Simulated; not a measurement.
# V_B-Se_P in BP (F-43m), charge 0

One charge state (0) of a complex in BP (F-43m), run in a cell of 54 host atoms with 1 site emptied and Se put on another atom's site.

Program: an electronic-structure code. Level of theory: plane-wave PAW DFT, r2SCAN; relaxation and single points of a defect supercell. Results are calculated unless marked as measured.

Most raw output is cut from this account.

### 1. The starting structure

The cell holds 53 atoms: 26 B, 26 P and 1 Se. Its edges and angles: a = 9.623 Å, b = 9.623 Å, c = 9.623 Å, α = 60.0°, β = 60.0°, γ = 60.0°. It derives from BP (space group F-43m). Nearest the centre at fractional (0.625, 0.292, 0.625): Se22 at 0.98 Å, P24 at 2.47 Å, P40 at 2.47 Å, P28 at 2.47 Å, B41 at 2.47 Å, B45 at 2.47 Å, B29 at 2.47 Å, B5 at 3.35 Å.

The host's dielectric constants go in as inputs: 9.31 for the electrons alone, 9.42 with the ions, computed on the host (DFPT, PBEsol, on the r2SCAN cell), and a cell off the functional's own equilibrium shifts the ionic part.

The cell's shortest repeat is 9.6 Å.

### 2. Relaxation, r2SCAN

Each atom starts 0.05 Å or so off its site in a random direction: a symmetric start keeps its symmetry, and would miss off-centre moves and Jahn–Teller distortions. Forces are taken on a 2×2×2 shifted mesh.

q0.relax/input.yaml reads:

```yaml
crystal:
  lattice:
    - [0.0, 6.80455623, 6.80455623]
    - [6.80455623, 0.0, 6.80455623]
    - [6.80455623, 6.80455623, 0.0]
  atoms:
    - { symbol: B, position: [0.0, 0.0, 0.0] }
    - { symbol: P, position: [0.25, 0.25, 0.25] }
    - { symbol: B, position: [0.0, 0.0, 0.33333333] }
    - { symbol: P, position: [0.25, 0.25, 0.58333333] }
    - { symbol: B, position: [0.0, 0.0, 0.66666667] }
    - { symbol: P, position: [0.25, 0.25, 0.91666667] }
    - { symbol: B, position: [0.0, 0.33333333, 0.0] }
    - { symbol: P, position: [0.25, 0.58333333, 0.25] }
    - { symbol: B, position: [0.0, 0.33333333, 0.33333333] }
    - { symbol: P, position: [0.25, 0.58333333, 0.58333333] }
    - { symbol: B, position: [0.0, 0.33333333, 0.66666667] }
    - { symbol: P, position: [0.25, 0.58333333, 0.91666667] }
    - { symbol: B, position: [0.0, 0.66666667, 0.0] }
    - { symbol: P, position: [0.25, 0.91666667, 0.25] }
    - { symbol: B, position: [0.0, 0.66666667, 0.33333333] }
    - { symbol: P, position: [0.25, 0.91666667, 0.58333333] }
    - { symbol: B, position: [0.0, 0.66666667, 0.66666667] }
    - { symbol: P, position: [0.25, 0.91666667, 0.91666667] }
    - { symbol: B, position: [0.33333333, 0.0, 0.0] }
    - { symbol: P, position: [0.58333333, 0.25, 0.25] }
    - { symbol: B, position: [0.33333333, 0.0, 0.33333333] }
    - { symbol: Se, position: [0.58333333, 0.25, 0.58333333] }
    - { symbol: B, position: [0.33333333, 0.0, 0.66666667] }
    - { symbol: P, position: [0.58333333, 0.25, 0.91666667] }
    - { symbol: B, position: [0.33333333, 0.33333333, 0.0] }
    - { symbol: P, position: [0.58333333, 0.58333333, 0.25] }
    - { symbol: B, position: [0.33333333, 0.33333333, 0.33333333] }
    - { symbol: P, position: [0.58333333, 0.58333333, 0.58333333] }
    - { symbol: B, position: [0.33333333, 0.33333333, 0.66666667] }
    - { symbol: P, position: [0.58333333, 0.58333333, 0.91666667] }
    - { symbol: B, position: [0.33333333, 0.66666667, 0.0] }
    - { symbol: P, position: [0.58333333, 0.91666667, 0.25] }
    - { symbol: B, position: [0.33333333, 0.66666667, 0.33333333] }
    - { symbol: P, position: [0.58333333, 0.91666667, 0.58333333] }
    - { symbol: B, position: [0.33333333, 0.66666667, 0.66666667] }
    - { symbol: P, position: [0.58333333, 0.91666667, 0.91666667] }
    - { symbol: B, position: [0.66666667, 0.0, 0.0] }
    - { symbol: P, position: [0.91666667, 0.25, 0.25] }
    - { symbol: B, position: [0.66666667, 0.0, 0.33333333] }
    - { symbol: P, position: [0.91666667, 0.25, 0.58333333] }
    - { symbol: B, position: [0.66666667, 0.0, 0.66666667] }
    - { symbol: P, position: [0.91666667, 0.25, 0.91666667] }
    - { symbol: B, position: [0.66666667, 0.33333333, 0.0] }
    - { symbol: P, position: [0.91666667, 0.58333333, 0.25] }
    - { symbol: B, position: [0.66666667, 0.33333333, 0.33333333] }
    - { symbol: P, position: [0.91666667, 0.58333333, 0.58333333] }
    - { symbol: P, position: [0.91666667, 0.58333333, 0.91666667] }
    - { symbol: B, position: [0.66666667, 0.66666667, 0.0] }
    - { symbol: P, position: [0.91666667, 0.91666667, 0.25] }
    - { symbol: B, position: [0.66666667, 0.66666667, 0.33333333] }
    - { symbol: P, position: [0.91666667, 0.91666667, 0.58333333] }
    - { symbol: B, position: [0.66666667, 0.66666667, 0.66666667] }
    - { symbol: P, position: [0.91666667, 0.91666667, 0.91666667] }
  host:
    repeats: [3, 3, 3]
    atoms:
      - { symbol: B, position: [0.0, 0.0, 0.0] }
      - { symbol: P, position: [0.75, 0.75, 0.75] }
basis:
  ecutwfc: 500
  xc_grid: 2
hamiltonian:
  xc: r2scan
  pseudopotentials: { kind: paw, paw: { folder: soft_1 } }
kpoints:
  mp_grid: { grid: [2, 2, 2], shift: [0.5, 0.5, 0.5] }
scf:
  occupations: { method: fixed }
  max_iter: 80
output:
  forces: true
  charged_corrections:
    epsilon: 9.31
    static_epsilon: 9.42
    defect_position: [0.625, 0.291667, 0.625]
relax:
  f_tol: 0.02
  max_steps: 80
  random_displacement: { amplitude: 0.05, seed: 3711 }
checkpoint:
  write: "../q0.relax.run"
  compress: false
  write_wavefunctions: true
  write_every: 100000
```

Run with:

```
> dft run input.yaml --threads 4 --pin off --max-ram 7536MiB --backend cpu --events-out ev --progress --plain --runs-dir out
```

Run time: 4 min. Hardware: 4 threads of Arm Neoverse V1, shared host; peak memory 2.6 GiB.

The run stopped without converging, so none of its numbers is a property of the system.

The program's message: “Error: did not converge after 80 iterations: dr2 = 1.63e-1 (threshold 5.78e-5), under the density mixer `msr1`, which `scf.mixing.algorithm: auto` chose by the deck's other keys (type `scf.mixing.algo …”

### 3. Geometry

Random displacements of about 0.05 Å break the site symmetry at the start, so that the relaxation can reach a distorted minimum if there is one. Forces are taken on a 2×2×2 shifted mesh.

Run again with a Fermi–Dirac width of 0.01 eV in place of fixed occupations.

q0.relax_smeared/input.yaml, as its differences from q0.relax/input.yaml of step 2:

```diff
@@ -73,3 +73,3 @@
 scf:
-  occupations: { method: fixed }
+  occupations: { method: fermi_dirac, width: 0.01 }
   max_iter: 80
@@ -86,3 +86,3 @@
 checkpoint:
-  write: "../q0.relax.run"
+  write: "../q0.relax_smeared.run"
   compress: false
```

Run time: 2.9 min. Hardware: 4 threads; peak memory 3.1 GiB.

Step by step:

```csv
step,energy less that of the first step (eV),largest force component (eV/Å)
1,0.0000,1.7196
2,-1.3748,0.9584
3,-1.7032,0.1212
4,-1.7046,0.1778
5,-1.7094,0.0253
6,-1.7096,0.0171
```

The atoms that moved most (Å, from the sites as typed, ahead of the random displacement, the mean shift of all atoms taken out):

```csv
atom,dx,dy,dz,length
Se22,0.062,0.057,0.057,0.102
B29,0.017,-0.045,-0.045,0.066
B41,-0.040,0.014,-0.044,0.061
B45,-0.040,-0.044,0.014,0.061
P40,0.029,0.018,0.018,0.039
P24,0.005,0.033,0.009,0.035
P28,0.006,0.009,0.033,0.035
B9,0.022,-0.006,-0.015,0.027
```

The largest force component ends at 0.0171 eV/Å, within the tolerance of 0.02 eV/Å. The energy fell by 1.71 eV, counted from the randomly displaced start.

The atoms nearest to the centre after the run:

```csv
atom,distance (Å)
Se22,0.881
P40,2.493
P24,2.494
P28,2.494
B41,2.534
B29,2.535
B45,2.535
B25,3.324
B35,3.325
B5,3.333
B9,3.334
B37,3.349
B50,3.350
P6,3.353
P10,3.354
P51,3.357
```

### 4. Single point on the relaxed structure

This run also reports how far each state near the gap is spread.

q0.point/input.yaml reads:

```yaml
crystal:
  checkpoint: "../q0.relax_smeared.run"
  host: checkpoint
basis:
  ecutwfc: 500
  xc_grid: 2
hamiltonian:
  xc: r2scan
  pseudopotentials: { kind: paw, paw: { folder: soft_1 } }
kpoints:
  mp_grid: { grid: [2, 2, 2], shift: [0.5, 0.5, 0.5] }
scf:
  occupations: { method: fermi_dirac, width: 0.01 }
  max_iter: 80
output:
  forces: true
  eigenvalues: true
  charged_corrections:
    epsilon: 9.31
    static_epsilon: 9.42
    defect_position: [0.625, 0.291667, 0.625]
  eigenstates: { localisation: true }
  populations: true
  band_densities: [{ bands: [v1, v1] }, { bands: [c1, c1] }]
  write_density: true
  write_potential: true
  volumetric_format: npy
  elf: true
checkpoint:
  read: "../q0.relax_smeared.run"
  write: "../q0.point.run"
  compress: false
  write_wavefunctions: false
  write_every: 100000
```

The job ended after 30 s (4 threads; peak memory 2.6 GiB; 1.9 min of CPU time).

From eigenstates.tsv, first k-point; energies on the run's zero. The participation number counts the atoms that a state is spread over, of 53; bands count from 0.

```csv
spin,band,energy (eV),occupation,participation,largest share on,share
both,105,7.840,2.00,38.8,Se22,0.06
both,106,7.845,2.00,44.5,B13,0.03
both,107,7.848,2.00,44.5,P30,0.03
both,108,8.532,2.00,19.0,Se22,0.16
both,109,8.576,2.00,42.6,P28,0.04
both,110,8.584,2.00,44.4,P24,0.04
both,111,9.980,0.00,9.3,P28,0.22
both,112,9.996,0.00,9.6,P40,0.27
both,113,11.053,0.00,49.8,P14,0.03
both,114,11.101,0.00,51.9,P12,0.03
both,115,11.108,0.00,51.5,P40,0.03
```

Valence electrons by atom (Löwdin), nearest atoms first, with the excess over far atoms of the same element, which can also hold differences between inequivalent host sites (the log counts sites from 0):

```csv
atom,distance from the centre (Å),electrons,excess
Se22,0.88,15.541,-
P40,2.49,4.533,0.240
P24,2.49,4.566,0.274
P28,2.49,4.567,0.274
B41,2.53,3.573,-0.061
B29,2.53,3.571,-0.064
B45,2.53,3.573,-0.062
B25,3.32,3.617,-0.017
```

Electrostatic potential energy in the ac plane at fractional y = 0.292, through the centre, with atoms of P and B and Se within 0.45 Å of it. With pseudopotentials it is smooth inside the atoms' cores, unlike the true potential.

Ten even steps from '0' (-38 eV) to '9' (12 eV), each cell a mean:
```
436752367436752366436752367
878840016878850015878840015
799972003799972003799972003
799996313799997323799996313
899999877899999877899999877
799999977799999999999999987
368999863368999999999999973
126887873137876799999977774
436752366437756668999852356
878840026778867986899840015
799971003799976896799972002
799996313799997665689997323
899999867899999876799999877
799999987799999987789999986
368999973368999974368999973
127887874127887873127877874
446752366436753366436752367
878840015778840016777840015
799972003799962003799972003
799996313799996313799996313
899999877899999867899999877
799999987799999987799999987
368999974369999973368999973
126887874126887874126887874
```
Columns run along a (9.6 Å; values clipped at the 3rd and 97th percentile), rows up along c (9.6 Å). Atoms in or near the plane, at fractional coordinates: P at (0.25, 0.25), P at (0.25, 0.58), P at (0.25, 0.92), B at (0.00, 0.00), B at (0.00, 0.34), B at (0.00, 0.67), P at (0.58, 0.25), Se at (0.59, 0.59), P at (0.59, 0.92), B at (0.34, 0.00), B at (0.33, 0.33), B at (0.33, 0.67), P at (0.92, 0.25), P at (0.92, 0.59) and more.

ELF in the ac plane at fractional y = 0.292, through the centre, with atoms of P and B and Se within 0.45 Å of it. It is the smooth field of the valence electrons, not physical close to the nuclei.

Ten even steps from '_' (0.05) to '@' (0.94), each cell a mean:
```
**==%%@@@@**##@@@@**--%%@@%%++**@@@@**==%%@@@@**##@@@@
%%**##@@@@==..**@@@@**##@@@@++..**@@%%**##@@@@==..**@@
%%**==**%%++..::**%%**==**%%##::::##%%**==**%%++....**
##==....==**########==..::++%%%%##%%%%++::..==**######
%%==..__..==%%@@@@%%==____..==##@@@@%%++..____==%%@@@@
%%**::____::**%%@@%%++..____..::++****==..____::++%%@@
==++++==--==****++==++====++++==......::--====++****++
..--##%%##**%%%%++..--######%%%%##--__..==%%%%%%%%%%++
**==%%@@@@**##@@@@**==%%%%%%####@@%%==..==@@@@####@@@@
%%**##@@@@==..**@@%%****%%%%++--**%%##::::%%@@==..++@@
##**==**%%++..::**%%++--++##**----##%%++..==%%**::..++
**==::::==**######**==....==**##**####**....++%%%%####
%%++..__..==%%@@@@%%==____..==##%%%%##++..__..++%%@@@@
%%**--____::**%%@@%%**::____::++##%%##++::____::++%%@@
==****==--==++**++==++++==--==++**====++++==--==****==
..--%%%%##**%%%%++..--%%%%##**%%%%++..--%%%%####%%%%++
**==%%@@@@**##@@@@**==%%@@@@**##@@@@++==%%@@@@**##@@@@
%%**##@@@@==..**@@%%**##@@@@==..##@@%%**##@@@@==..**@@
%%++==**%%++..::**%%**==**%%++..::**%%**==**%%++..::**
##==....==########**==....==**######**==....==**######
%%==..__..==%%@@@@%%==..__..==%%@@@@%%==..__..==%%@@@@
%%**::____::++%%@@%%**--..__::++%%@@%%**::____::++%%@@
==++++==--==++**++==****++--==****====++++==--==++**++
..--%%%%##**%%%%++..--%%%%##**%%%%++..--%%%%####%%%%++
```
Columns run along a (9.6 Å), rows up along c (9.6 Å). Atoms in or near the plane, at fractional coordinates: P at (0.25, 0.25), P at (0.25, 0.58), P at (0.25, 0.92), B at (0.00, 0.00), B at (0.00, 0.34), B at (0.00, 0.67), P at (0.58, 0.25), Se at (0.59, 0.59), P at (0.59, 0.92), B at (0.34, 0.00), B at (0.33, 0.33), B at (0.33, 0.67), P at (0.92, 0.25), P at (0.92, 0.59) and more.

Valence density in the ac plane at fractional y = 0.292, through the centre, with atoms of P and B and Se within 0.45 Å of it. It is the smooth field of the valence electrons, not physical close to the nuclei.

Ten steps, logarithmic in the rise over the least value, from '_' (0 e/Å³) to '@' (16 e/Å³), each cell a mean:
```
------------------------------------------------------
--::::------::------::::------::------::::------::----
::::..::----::::--::::..::----::::----::..::----::::--
::..____..::------::..____..::------::..____..::------
::..______..------::..______..::::::::..______..::----
--::..____..::------::..________......________..::----
----::......::------::::........__________......::::--
--------::::--------------------::..____....::::------
--------------------------==****==::..__..::----------
--::--------::------::::--==##@@%%==::..__::----::----
::::..::----::::--::....::--++@@@@**--..__..::--::::--
::..____..::------::..____..--==**++--..____..::------
::..______..------::..______..::------..______..::----
--::..____..::------::..______..------::..____..::----
----::......::::------::......::::----::::......::::--
--------::::::------------::::::------------::::::----
------------------------------------------------------
--::::------::------::::------::----------------::----
::....::----::::--::::..::----::::----::..::----::::--
::..____..::------::..____..::------::..____..::------
::..______..::----::..______..::------..______..::----
--::..______::------::..____..::------::..____..::----
----::......::::------::......::--------::......::::--
--------::::::------------::::--------------::::::----
```
Columns run along a (9.6 Å), rows up along c (9.6 Å). Atoms in or near the plane, at fractional coordinates: P at (0.25, 0.25), P at (0.25, 0.58), P at (0.25, 0.92), B at (0.00, 0.00), B at (0.00, 0.34), B at (0.00, 0.67), P at (0.58, 0.25), Se at (0.59, 0.59), P at (0.59, 0.92), B at (0.34, 0.00), B at (0.33, 0.33), B at (0.33, 0.67), P at (0.92, 0.25), P at (0.92, 0.59) and more.

### 5. What came out

```yaml
charge: 0
total_moment: none, the run has no spin polarisation
energy_gained_in_the_first_finished_relaxation_of_this_state_as_set_up: 1.71 eV, from the randomly displaced start
largest_displacement_from_the_ideal_sites: 0.10 Å
atoms_nearest_to_the_centre: Se 0.88, P 2.49, P 2.49, P 2.49, B 2.53, B 2.53, B 2.53 Å
states_at_the_filling_edge: filled in part
```

What this shows: At charge 0 the cell relaxes by 1.71 eV from its start (a figure that depends in part on that start) in its first finished relaxation; after the last one (r2SCAN) atoms stand up to 0.10 Å from the ideal sites. place-levels (r2SCAN) holds charge 0 at 0 μB (lowest) and 2 μB (0.32 eV over the lowest), and puts (+1/0) at -0.09 eV and (0/−1) at 0.91 eV above the valence top, with a gap of 1.41 eV. The energy fell by 1.710 eV from the randomly displaced start; against the sites as typed, Se22 ends farthest off, by 0.10 Å, once the mean shift is taken out. Under r2SCAN at a 2×2×2 shifted mesh, some levels at the filling edge are filled in part, under a smearing of 0.01 eV. Fixed occupations did not converge here, and a width of 0.01 eV did. Keep in mind: r2SCAN makes the gap too small and tends to spread out bound carriers.

[Logs are printed without paths, hosts, clocks, repeated set-up lines and the standing remarks that a program may print on its own settings, such as how far it seeks lower states.]

[Hosts, paths, dates, database ids (printed as entryN), source tags and the programs' standing remarks are cut or masked in the printed files.]

[A defect's name tells the site on which it was built; relaxed atoms can leave that site.]

[For some hosts the program warned that the k-mesh of the response run may be too coarse for force constants and the static dielectric constant; such warnings are not shown here.]
